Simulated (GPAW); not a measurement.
# Energy-loss spectra of SrVO3 at finite momentum

What would EELS show for SrVO3 at finite q?

Calculated with GPAW 26.7.0; DFT, RPBE, plane-wave PAW (GPAW data sets), scalar-relativistic, RPA, finite momentum transfer.

This is a report of a sequence of runs, with most program output left out.

## Step 1: Set-up

The structure is cubic, space group Pm-3m (No. 221). Conventional cell: a = 3.841 Å, b = 3.841 Å, c = 3.841 Å, α = 90.00°, β = 90.00°, γ = 90.00°. Nearest to Sr lie 12 O at 2.72 Å. Nearest to V lie 6 O at 1.92 Å. Nearest to O lie 2 V at 1.92 Å and 4 Sr at 2.72 Å. Farther neighbours and most contacts between anions are not listed.

## Step 2: Ground state

First the ground state: is it a metal or has it a gap?

This step: DFT, RPBE, plane-wave PAW (GPAW data sets), scalar-relativistic, ground state (GPAW 26.7.0).

File gs.py:

```python
from ase import Atoms
from ase.dft.bandgap import bandgap
from gpaw import GPAW, PW, FermiDirac

atoms = Atoms(['Sr', 'V', 'O', 'O', 'O'],
              cell=[[3.84090000, 0.00000000, 0.00000000],
                    [0.00000000, 3.84090000, 0.00000000],
                    [0.00000000, 0.00000000, 3.84090000]],
              scaled_positions=[[0.50000000, 0.50000000, 0.50000000],
                                [0.00000000, 0.00000000, 0.00000000],
                                [0.00000000, 0.00000000, 0.50000000],
                                [0.00000000, 0.50000000, 0.00000000],
                                [0.50000000, 0.00000000, 0.00000000]],
              pbc=[True, True, True])
atoms.set_initial_magnetic_moments([0.0, 2.0, 0.0, 0.0, 0.0])
atoms.calc = GPAW(mode=PW(450), xc='RPBE', kpts={'size': (6, 6, 6), 'gamma': True},
                  occupations=FermiDirac(0.05), maxiter=150, txt='gs.txt')
print('energy (eV)', atoms.get_potential_energy())
print('Fermi level (eV)', atoms.calc.get_fermi_level())
print('valence electrons', atoms.calc.get_number_of_electrons())
print('gap (eV)', bandgap(atoms.calc, output=None)[0])
print('direct gap (eV)', bandgap(atoms.calc, direct=True, output=None)[0])
print('moments', atoms.get_magnetic_moments().round(3).tolist())
atoms.calc.write('gs.gpw')
```

Started as:

```console
OMP_NUM_THREADS=1 python gs.py
```

The job ended after 34 s (1 thread of Arm Neoverse V1, shared host; peak memory 0.17 GiB).

Numbers from this step:

* energy: -34.44 eV
* Fermi energy: 8.870 eV
* electrons: 41
* site moments: 0.001, 0.467, -0.006, -0.006, -0.006 μB

There are states at the Fermi level within the smearing, so the occupations stay smeared.

## Step 3: Bands for the response

The response needs many more empty bands than the density does.

This step: DFT, RPBE, plane-wave PAW (GPAW data sets), scalar-relativistic, bands at fixed density (GPAW 26.7.0).

File nscf.py:

```python
from ase.dft.bandgap import bandgap
from gpaw import GPAW, FermiDirac

calc = GPAW('gs.gpw').fixed_density(kpts={'size': (8, 8, 8), 'gamma': True}, nbands=46, convergence={'bands': 40},
                                    occupations=FermiDirac(0.05), txt='nscf.txt')
print('gap (eV)', bandgap(calc, output=None)[0])
print('direct gap (eV)', bandgap(calc, direct=True, output=None)[0])
calc.write('full.gpw', mode='all')
```

Started as:

```console
OMP_NUM_THREADS=1 python nscf.py
```

It took 70 s on 1 thread; peak memory 0.24 GiB.

## Step 4: Loss at finite momentum

At finite momentum transfer the loss function −Im 1/ε shows plasmons and single-particle transitions.

This step: DFT, RPBE, plane-wave PAW (GPAW data sets), scalar-relativistic, RPA, finite momentum transfer (GPAW 26.7.0).

File eels.py:

```python
import numpy as np
from gpaw.response.df import DielectricFunction

df = DielectricFunction('full.gpw', frequencies={'type': 'nonlinear', 'domega0': 0.03, 'omega2': 8},
                        ecut=80,
                        eta=0.1,
                        nbands=40,
                        txt='df.txt')
for i, q_c in enumerate([[0.1250000000, 0.0000000000, 0.0000000000], [0.2500000000, 0.0000000000, 0.0000000000], [0.5000000000, 0.0000000000, 0.0000000000]]):
    df.get_eels_spectrum(xc='RPA', q_c=np.array(q_c), filename=f'eels_{i}.csv')
```

Started as:

```console
OMP_NUM_THREADS=1 python eels.py
```

Elapsed: 48 s, on 1 thread; peak memory 0.47 GiB.

Read-outs, printed or worked out from the files:

| Quantity | Value |
| --- | --- |
| centre of weight of the strongest loss peak in the window | 13.89 eV |

The loss function −Im 1/ε(q,E) has structure finer than the step of the table below, so its rows give means over 1 eV, whole bins alone (the curve runs from 0 to 21.2 eV). Peaks (eV: height): q = 0.20 Å⁻¹ 1.7: 0.878, 5.4: 0.295, 11.1: 0.539, 14.1: 1.16, 15.9: 0.632; q = 0.41 Å⁻¹ 1.9: 0.618, 4.1: 0.240, 14.0: 1.14, 15.7: 0.558; q = 0.82 Å⁻¹ 2.2: 0.177, 3.7: 0.180, 13.6: 0.825, 16.2: 0.469.

The momentum lies along (1.00, 0.00, 0.00); shown as far as the bands summed reach, 21 eV; sum at mesh points, not converged in k. Loss function −Im 1/ε(q,E) against energy loss; means over each step:

```
energy loss (eV)  q = 0.20 Å⁻¹  q = 0.41 Å⁻¹  q = 0.82 Å⁻¹
               1        0.0359        0.0214        0.0112
               2         0.257         0.183        0.0615
               3        0.0558        0.0667        0.0574
               4         0.142         0.173         0.156
               5         0.226         0.186         0.119
               6         0.169         0.145         0.113
               7         0.188        0.0968        0.0807
               8         0.211         0.161        0.0790
               9         0.250         0.196        0.0990
              10         0.315         0.288         0.167
              11         0.468         0.435         0.313
              12         0.417         0.423         0.380
              13         0.678         0.621         0.497
              14          1.02         0.959         0.726
              15         0.477         0.511         0.487
              16         0.586         0.512         0.397
              17         0.512         0.475         0.354
              18         0.410         0.430         0.368
              19         0.424         0.417         0.371
              20         0.416         0.421         0.357
```

## Step 5: Results

```json
{
  "centre of weight of the strongest loss peak in the window (loss at finite momentum, q = 0.20 per Å)": "13.9 eV"
}
```

**Reading.** At q = 0.20 Å⁻¹ the loss function has distinct maxima near 1.7 eV, 11.1 eV, 14.1 eV and 15.9 eV. Heights and fine structure depend on the k-mesh and the broadening typed. The window ends at 21 eV, and stronger loss can lie above it. 

[Machine, clock and banner lines and Python warnings are left out of the logs.]

[Logs are printed without paths, hosts, clocks, repeated set-up lines and the standing remarks that a program may print on its own settings, such as how far it seeks lower states.]

[Hosts, paths, dates, database ids (printed as entryN), source tags and the programs' standing remarks are cut or masked in the printed files.]
